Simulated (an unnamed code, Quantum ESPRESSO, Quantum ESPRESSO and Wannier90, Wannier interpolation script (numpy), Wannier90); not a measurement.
# ZrN: intrinsic spin Hall effect

How well does ZrN turn a charge current into a spin current?

Main program and level: Quantum ESPRESSO and Wannier90; PBE, plane waves, spinors with spin–orbit coupling; Wannier interpolation.

The database entry behind the starting cell differs from later determinations by our own check (an axis about 0.5 % long against later determinations), so it need not match the best structure at ambient conditions.

**1. Set-up**

The structure is cubic, space group Fm-3m (No. 225). The conventional cell has a = 4.600 Å, b = 4.600 Å, c = 4.600 Å, α = 90.00°, β = 90.00°, γ = 90.00°. Nearest to Zr lie 6 N at 2.30 Å. Nearest to N lie 6 Zr at 2.30 Å. Farther neighbours and most contacts between anions are not listed.

The cell is taken from the Crystallography Open Database. 

**2. The state with spin–orbit coupling**

Without spin–orbit coupling the spin Hall conductivity of a non-magnetic crystal vanishes, so the run uses two-component states. It also sets the energy scale for the windows of the Wannier step.

Contents of scf.in:

```
&control
  calculation = 'scf', prefix = 'w', outdir = './tmp', pseudo_dir = './pseudo'
/
&system
  ibrav = 0, nat = 2, ntyp = 2
  ecutwfc = 71
  occupations = 'smearing', smearing = 'fd', degauss = 0.003675
  nbnd = 31
  noncolin = .true., lspinorb = .true.
/
&electrons
  conv_thr = 1e-09, mixing_beta = 0.4, mixing_mode = 'plain', electron_maxstep = 100
/
CELL_PARAMETERS angstrom
 0.00000000 2.30000000 2.30000000
 2.30000000 0.00000000 2.30000000
 2.30000000 2.30000000 0.00000000
ATOMIC_SPECIES
 Zr 1.0 Zr.upf
 N 1.0 N.upf
ATOMIC_POSITIONS crystal
 Zr 0.50000000 0.50000000 0.50000000
 N 0.00000000 0.00000000 0.00000000
K_POINTS automatic
 8 8 8 0 0 0
```

Run with:

```sh
> OMP_NUM_THREADS=1 mpirun -n 2 pw.x -nk 2 -in scf.in > scf.out
```

The log of the run:

```text
[excerpt: banner, timings and solver notes left out]
Program PWSCF v.7.5 starts
     bravais-lattice index     =            0
     lattice parameter (alat)  =       6.1467  a.u.
     unit-cell volume          =     164.2140 (a.u.)^3
     number of atoms/cell      =            2
     number of atomic types    =            2
     number of electrons       =        17.00
     number of Kohn-Sham states=           31
     kinetic-energy cutoff     =      71.0000  Ry
     charge density cutoff     =     284.0000  Ry
     scf convergence threshold =      1.0E-09
     mixing beta               =       0.4000
     number of iterations used =            8  plain     mixing
     Exchange-correlation= PBE
                           (   1   4   3   4   0   0   0)
     Non magnetic calculation with spin-orbit
     celldm(1)=   6.146696  celldm(2)=   0.000000  celldm(3)=   0.000000
     celldm(4)=   0.000000  celldm(5)=   0.000000  celldm(6)=   0.000000
     crystal axes: (cart. coord. in units of alat)
               a(1) = (   0.000000   0.707107   0.707107 )
               a(2) = (   0.707107   0.000000   0.707107 )
               a(3) = (   0.707107   0.707107   0.000000 )
     reciprocal axes: (cart. coord. in units 2 pi/alat)
               b(1) = ( -0.707107  0.707107  0.707107 )
               b(2) = (  0.707107 -0.707107  0.707107 )
               b(3) = (  0.707107  0.707107 -0.707107 )
     PseudoPot. # 1 for Zr read from file:
     ./pseudo/Zr.upf
     Pseudo is Norm-conserving + core correction, Zval = 12.0
     Generated using ONCVPSP code by D. R. Hamann
     PseudoPot. # 2 for N  read from file:
     ./pseudo/N.upf
     Pseudo is Norm-conserving + core correction, Zval =  5.0
     Generated using ONCVPSP code by D. R. Hamann
     atomic species   valence    mass     pseudopotential
     Zr               12.00     1.00000     Zr( 1.00)
     N                 5.00     1.00000     N ( 1.00)
     48 Sym. Ops., with inversion, found
   Cartesian axes
     site n.     atom                  positions (alat units)
         1        Zr     tau(   1) = (   0.7071068   0.7071068   0.7071068  )
         2        N      tau(   2) = (   0.0000000   0.0000000   0.0000000  )
     number of k points=    29  Fermi-Dirac smearing, width (Ry)=  0.0037
                       cart. coord. in units 2pi/alat
        k(    1) = (   0.0000000   0.0000000   0.0000000), wk =   0.0019531
        k(    2) = (   0.0883883   0.0883883  -0.0883883), wk =   0.0156250
[... cut ...]
    16.3415  16.3415  21.0160  21.0160  21.5658  21.5658  21.6710  21.6710
    23.1846  23.1846  26.5389  26.5389  29.1879  29.1879  31.3735
          k =-0.0884-0.4419 0.6187 (  1658 PWs)   bands (ev):
   -31.8244 -31.8244 -11.3503 -11.3503  -9.7673  -9.7673  -9.4801  -9.4801
     2.5654   2.5654  12.0137  12.0137  12.7737  12.7737  12.9994  12.9994
    17.5050  17.5050  19.9968  19.9968  21.7775  21.7775  22.4418  22.4418
    23.5919  23.5919  27.7239  27.7239  28.7966  28.7966  30.4865
          k = 0.0000-0.3536 0.5303 (  1655 PWs)   bands (ev):
   -31.8308 -31.8308 -11.3415 -11.3415  -9.7756  -9.7756  -9.4400  -9.4400
     2.7599   2.7599  11.5206  11.5206  12.6113  12.6113  12.8669  12.8669
    18.7964  18.7964  19.1219  19.1219  21.3669  21.3669  22.2356  22.2356
    24.3492  24.3492  27.9904  27.9904  29.1401  29.1414  29.4606
          k =-0.7071 0.1768-0.0000 (  1662 PWs)   bands (ev):
   -31.8182 -31.8182 -11.3606 -11.3606  -9.7653  -9.7653  -9.4929  -9.4929
     2.2156   2.2156  12.9230  12.9230  13.2261  13.2261  13.2649  13.2649
    16.1940  16.1940  20.9844  20.9844  21.7926  21.7926  22.0906  22.0906
    22.9471  22.9471  27.4399  27.4399  27.8138  27.8138  31.8145
          k =-0.7071 0.3536 0.0000 (  1648 PWs)   bands (ev):
   -31.8179 -31.8179 -11.3528 -11.3528  -9.7302  -9.7302  -9.5717  -9.5717
     2.5188   2.5188  12.2236  12.2236  12.8049  12.8049  12.9572  12.9572
    18.6096  18.6096  18.6475  18.6475  22.0316  22.0316  22.2021  22.2021
    23.4595  23.4595  28.9447  28.9448  29.3670  29.3716  29.4812
     the Fermi energy is    17.6203 ev
!    total energy              =    -122.24338778 Ry
     estimated scf accuracy    <          1.5E-10 Ry
     smearing contrib. (-TS)   =      -0.00070150 Ry
     internal energy E=F+TS    =    -122.24268629 Ry
     The total energy is F=E-TS. E is the sum of the following terms:
     one-electron contribution =      -5.10061254 Ry
     hartree contribution      =      13.33288020 Ry
     xc contribution           =     -26.29495792 Ry
     ewald contribution        =    -104.17999603 Ry
     convergence has been achieved in  11 iterations
     XML data file, charge density, pseudopotentials, collected wavefunctions
     Called by init_run:
     Called by electrons:
     Called by c_bands:
     Called by *egterg:
     Called by h_psi:
                                        0.00s GPU  (     572 calls)
     General routines
     Parallel routines
=------------------------------------------------------------------------------=
   JOB DONE.
=------------------------------------------------------------------------------=
=------------------------------------------------------------------------------=
   JOB DONE.
=------------------------------------------------------------------------------=
```

Elapsed: 24 s, on 2 MPI ranks of Arm Neoverse V2, shared host.

Numbers from this step:

- Fermi energy: 17.62 eV

The run, held to time reversal, converged; its Fermi energy lies at 17.62 eV on this program's zero.

**3. States along a path**

A path that lies mostly off the mesh serves as the test of the interpolation.

Contents of bands.in:

```
&control
  calculation = 'bands', prefix = 'w', outdir = './tmp', pseudo_dir = './pseudo', verbosity = 'low'
/
&system
  ibrav = 0, nat = 2, ntyp = 2
  ecutwfc = 71
  occupations = 'smearing', smearing = 'fd', degauss = 0.003675
  nbnd = 31
  noncolin = .true., lspinorb = .true.
/
&electrons
  conv_thr = 1e-09, mixing_beta = 0.4, mixing_mode = 'plain', electron_maxstep = 100, diago_full_acc = .true.
/
CELL_PARAMETERS angstrom
 0.00000000 2.30000000 2.30000000
 2.30000000 0.00000000 2.30000000
 2.30000000 2.30000000 0.00000000
ATOMIC_SPECIES
 Zr 1.0 Zr.upf
 N 1.0 N.upf
ATOMIC_POSITIONS crystal
 Zr 0.50000000 0.50000000 0.50000000
 N 0.00000000 0.00000000 0.00000000
K_POINTS crystal_b
6
 0.00000000 0.00000000 0.00000000 10
 0.50000000 0.00000000 0.50000000 10
 0.62500000 0.25000000 0.62500000 10
 0.37500000 0.37500000 0.75000000 10
 0.00000000 0.00000000 0.00000000 10
 0.50000000 0.50000000 0.50000000 10
```

Run with:

```sh
> OMP_NUM_THREADS=1 mpirun -n 2 pw.x -nk 2 -in bands.in > bands.out
```

The log of the run:

```text
[excerpt: banner, timings and solver notes left out]
[banner, memory and clock lines left out]
     bravais-lattice index     =            0
     lattice parameter (alat)  =       6.1467  a.u.
     unit-cell volume          =     164.2140 (a.u.)^3
     number of atoms/cell      =            2
     number of atomic types    =            2
     number of electrons       =        17.00
     number of Kohn-Sham states=           31
     kinetic-energy cutoff     =      71.0000  Ry
     charge density cutoff     =     284.0000  Ry
     Exchange-correlation= PBE
[...]
20.2844  20.2844  20.5058  20.5058  20.5502  20.5502  22.6062  22.6062
    25.0280  25.0280  25.0458  25.0458  30.1236  30.1236  30.2223
          k = 0.3536 0.3536 0.3536 (  1676 PWs)   bands (ev):
   -31.8618 -31.8618 -11.3845 -11.3845  -9.7554  -9.7554  -9.1626  -9.1626
     3.5592   3.5592  10.0042  10.0042  11.9666  11.9666  11.9764  11.9764
    20.5578  20.5578  20.6272  20.6272  20.6872  20.6872  22.3507  22.3507
    25.2043  25.2043  25.2216  25.2216  29.8563  29.8563  30.0311
     XML data file, pseudopotentials, collected wavefunctions
                                        0.00s GPU  (    1033 calls)
                                        0.00s GPU  (    1033 calls)
```

Run time: 25 s. Hardware: 2 MPI ranks.

**4. States on the Wannier mesh**

This interface needs every point of a uniform mesh, without symmetry, and many empty states for the outer window.

Contents of nscf.in:

```
&control
  calculation = 'nscf', prefix = 'w', outdir = './tmp', pseudo_dir = './pseudo', verbosity = 'low'
/
&system
  ibrav = 0, nat = 2, ntyp = 2
  ecutwfc = 71
  occupations = 'smearing', smearing = 'fd', degauss = 0.003675
  nbnd = 40
  noncolin = .true., lspinorb = .true.
  nosym = .true., noinv = .true.
/
&electrons
  conv_thr = 1e-09, mixing_beta = 0.4, mixing_mode = 'plain', electron_maxstep = 100, diago_full_acc = .true.
/
CELL_PARAMETERS angstrom
 0.00000000 2.30000000 2.30000000
 2.30000000 0.00000000 2.30000000
 2.30000000 2.30000000 0.00000000
ATOMIC_SPECIES
 Zr 1.0 Zr.upf
 N 1.0 N.upf
ATOMIC_POSITIONS crystal
 Zr 0.50000000 0.50000000 0.50000000
 N 0.00000000 0.00000000 0.00000000
K_POINTS crystal
125
 0.0000000000 0.0000000000 0.0000000000 0.00800000
 0.0000000000 0.0000000000 0.2000000000 0.00800000
 0.0000000000 0.0000000000 0.4000000000 0.00800000
 ... (the rest of the uniform mesh)
```

Run with:

```sh
> OMP_NUM_THREADS=1 mpirun -n 2 pw.x -nk 2 -in nscf.in > nscf.out
```

The log of the run:

```text
[excerpt: banner, timings and solver notes left out]
[banner, memory and clock lines left out]
     bravais-lattice index     =            0
     lattice parameter (alat)  =       6.1467  a.u.
     unit-cell volume          =     164.2140 (a.u.)^3
     number of atoms/cell      =            2
     number of atomic types    =            2
     number of electrons       =        17.00
     number of Kohn-Sham states=           40
     kinetic-energy cutoff     =      71.0000  Ry
     charge density cutoff     =     284.0000  Ry
[...]
Dense  grid:    13323 G-vectors     FFT dimensions: (  36,  36,  36)
     The potential is recalculated from file :
     ./tmp/w.save/charge-density
     Starting wfcs are   28 randomized atomic wfcs +   12 random wfcs
     Band Structure Calculation
     End of band structure calculation
     Number of k-points >= 100: set verbosity='high' to print the bands.
     the Fermi energy is    17.7148 ev
     (compare with:    17.6203 eV, computed in scf)
     XML data file, pseudopotentials, collected wavefunctions
                                        0.00s GPU  (    2599 calls)
                                        0.00s GPU  (    2599 calls)
```

Wall time 89 s (2 MPI ranks).

**5. Overlaps, projections and spin matrices**

Overlaps between neighbouring points give spreads and the position operator; the spin matrices serve the spin current.

Contents of pw2wan.in:

```
&inputpp
  outdir = './tmp', prefix = 'w', seedname = 'w'
  write_mmn = .true., write_amn = .true., write_spn = .true., spn_formatted = .true.
/
```

Run with:

```sh
> OMP_NUM_THREADS=1 mpirun -n 2 pw2wannier90.x -in pw2wan.in > pw2wannier90.out
```

The log of the run:

```text
[excerpt: banner, timings and solver notes left out]
[banner, memory and clock lines left out]
     Reading nscf_save data
     ./tmp/w.save/
     IMPORTANT: XC functional enforced from input :
     Exchange-correlation= PBE
                           (   1   4   3   4   0   0   0)
     Any further DFT definition will be discarded
     Please, verify this is what you really want
     Reading collected, re-writing distributed wavefunctions
      Spin CASE ( non-collinear )
  Wannier mode is: standalone
  -----------------
  *** Reading nnkp
  -----------------
[...]
0.707107    0.707107    0.707107  2  1  1    1.000000
[... cut ...]
  *** Compute  A projections
  Number of local k points =      125
  AMN calculated
  ---------------
  *** Compute  M
  ---------------
  Number of local k points =      125
  MMN calculated
  ------------------
  *** Compute  Spin
  ------------------
  Number of local k points =      125
  SPIN calculated
  *** Orbital terms are not computed
  *** SHC terms are not computed
  ----------------
  *** Write bands
  ----------------
  *** Plot info is not printed
  *** Parity info is not printed
  ------------
  *** Stop pp
  ------------
     Internal routines:
     Internal routines:
```

The job ended after 28 s (2 MPI ranks; 55 s of CPU time).

**6. Wannier90**

The subspace is chosen for smoothness across the zone with the frozen states kept; with no localisation steps the functions are the projections of the trial orbitals on that subspace.

Contents of w.win:

```
num_wann = 20
num_bands = 32
exclude_bands = 1-8
dis_win_max = 40.02
dis_froz_max = 20.3
dis_num_iter = 40
dis_conv_tol = 1e-7
dis_mix_ratio = 0.8
num_iter = 0
conv_tol = 1e-6
conv_window = 4
num_print_cycles = 50
guiding_centres = true
spinors = true
spn_formatted = true
write_u_matrices = true
begin projections
f=0.500000,0.500000,0.500000:s;d
f=0.000000,0.000000,0.000000:s;p
end projections
begin unit_cell_cart
ang
 0.00000000 2.30000000 2.30000000
 2.30000000 0.00000000 2.30000000
 2.30000000 2.30000000 0.00000000
end unit_cell_cart
begin atoms_frac
Zr 0.50000000 0.50000000 0.50000000
N 0.00000000 0.00000000 0.00000000
end atoms_frac
mp_grid = 5 5 5
begin kpoints
 0.0000000000 0.0000000000 0.0000000000
 0.0000000000 0.0000000000 0.2000000000
 0.0000000000 0.0000000000 0.4000000000
 ... (the rest of the uniform mesh)
end kpoints
```

Run with:

```sh
> OMP_NUM_THREADS=1 mpirun -n 2 wannier90.x w > wannier90.out
```

The log of the run:

```text
[excerpt: banners, tables of k-points and intermediate centres left out]
                                    SYSTEM
                                    ------
                              Lattice Vectors (Ang)
                    a_1     0.000000   2.300000   2.300000
                    a_2     2.300000   0.000000   2.300000
                    a_3     2.300000   2.300000   0.000000
                   Unit Cell Volume:      24.33400  (Ang^3)
                        Reciprocal-Space Vectors (Ang^-1)
                    b_1    -1.365910   1.365910   1.365910
                    b_2     1.365910  -1.365910   1.365910
                    b_3     1.365910   1.365910  -1.365910
 *----------------------------------------------------------------------------*
 |   Site       Fractional Coordinate          Cartesian Coordinate (Ang)     |
 +----------------------------------------------------------------------------+
 | zr   1   0.50000   0.50000   0.50000   |    2.30000   2.30000   2.30000    |
 | n    1   0.00000   0.00000   0.00000   |    0.00000   0.00000   0.00000    |
 *----------------------------------------------------------------------------*
                                ------------
                                K-POINT GRID
                                ------------
             Grid size =  5 x  5 x  5      Total points =  125
 *---------------------------------- MAIN ------------------------------------*
 |  Number of Wannier Functions               :                20             |
 |  Number of Objective Wannier Functions     :                20             |
 |  Number of input Bloch states              :                32             |
[... cut ...]
[... further iterations ...]
             <<<      Delta < 1.000E-07  over  3 iterations     >>>
             <<< Disentanglement convergence criteria satisfied >>>
        Final Omega_I    22.48126327 (Ang^2)
 +----------------------------------------------------------------------------+
 Writing checkpoint file w.chk... done
 *------------------------------- WANNIERISE ---------------------------------*
[... further iterations ...]
 | Iter  Delta Spread     RMS Gradient      Spread (Ang^2)            |<-- CONV
 +--------------------------------------------------------------------+<-- CONV
 Initial State
      0     0.263E+02     0.0000000000       26.2882209655             <-- CONV
 Final State
  WF centre and spread    1  (  2.300000,  2.300000,  2.300000 )     2.84431379
  WF centre and spread    2  (  2.300000,  2.300000,  2.300000 )     2.84431379
  WF centre and spread    3  (  2.300000,  2.300000,  2.300000 )     1.06011560
  WF centre and spread    4  (  2.300000,  2.300000,  2.300000 )     1.06011560
  WF centre and spread    5  (  2.300000,  2.300000,  2.300000 )     1.64094587
  WF centre and spread    6  (  2.300000,  2.300000,  2.300000 )     1.64094587
  WF centre and spread    7  (  2.300000,  2.300000,  2.300000 )     1.64094587
  WF centre and spread    8  (  2.300000,  2.300000,  2.300000 )     1.64094587
  WF centre and spread    9  (  2.300000,  2.300000,  2.300000 )     1.06011564
  WF centre and spread   10  (  2.300000,  2.300000,  2.300000 )     1.06011564
  WF centre and spread   11  (  2.300000,  2.300000,  2.300000 )     1.64094328
  WF centre and spread   12  (  2.300000,  2.300000,  2.300000 )     1.64094328
  WF centre and spread   13  ( -0.000000,  0.000000,  0.000000 )     0.76888819
  WF centre and spread   14  ( -0.000000,  0.000000, -0.000000 )     0.76888819
  WF centre and spread   15  (  0.000000, -0.000000,  0.000000 )     0.82928065
  WF centre and spread   16  (  0.000000, -0.000000,  0.000000 )     0.82928066
  WF centre and spread   17  ( -0.000000, -0.000000, -0.000000 )     0.82928079
  WF centre and spread   18  ( -0.000000, -0.000000,  0.000000 )     0.82928079
  WF centre and spread   19  (  0.000000,  0.000000, -0.000000 )     0.82928079
  WF centre and spread   20  (  0.000000,  0.000000,  0.000000 )     0.82928079
  Sum of centres and spreads ( 27.600000, 27.600000, 27.600000 )    26.28822097
         Spreads (Ang^2)       Omega I      =    22.481263274
        ================       Omega D      =     0.000087754
                               Omega OD     =     3.806869937
    Final Spread (Ang^2)       Omega Total  =    26.288220965
 Writing checkpoint file w.chk... done
 *---------------------------------------------------------------------------*
 |                               PLOTTING                                    |
 *---------------------------------------------------------------------------*
 All done: wannier90 exiting
```

Read from the output:

```yaml
gauge_invariant_spread: 22.48 Å²
diagonal_spread: 8.78e-5 Å²
off_diagonal_spread: 3.807 Å²
total_spread: 26.29 Å²
```

(Part 1 of 2 ends here.)

[Logs and program files are shortened in this print: banners, set-up blocks, solver, clock and traceback lines can be left out without a mark of their own.]

[Logs are printed without paths, hosts, clocks, repeated set-up lines and the standing remarks that a program may print on its own settings, such as how far it seeks lower states.]

[Hosts, paths, dates, database ids (printed as entryN), source tags and the programs' standing remarks are cut or masked in the printed files.]

[Where a cell is said to come from a database of computed structures, the database is the Materials Project.]

[Lattice constants of own cells that a recipe calls measured were typed without a cited source.]
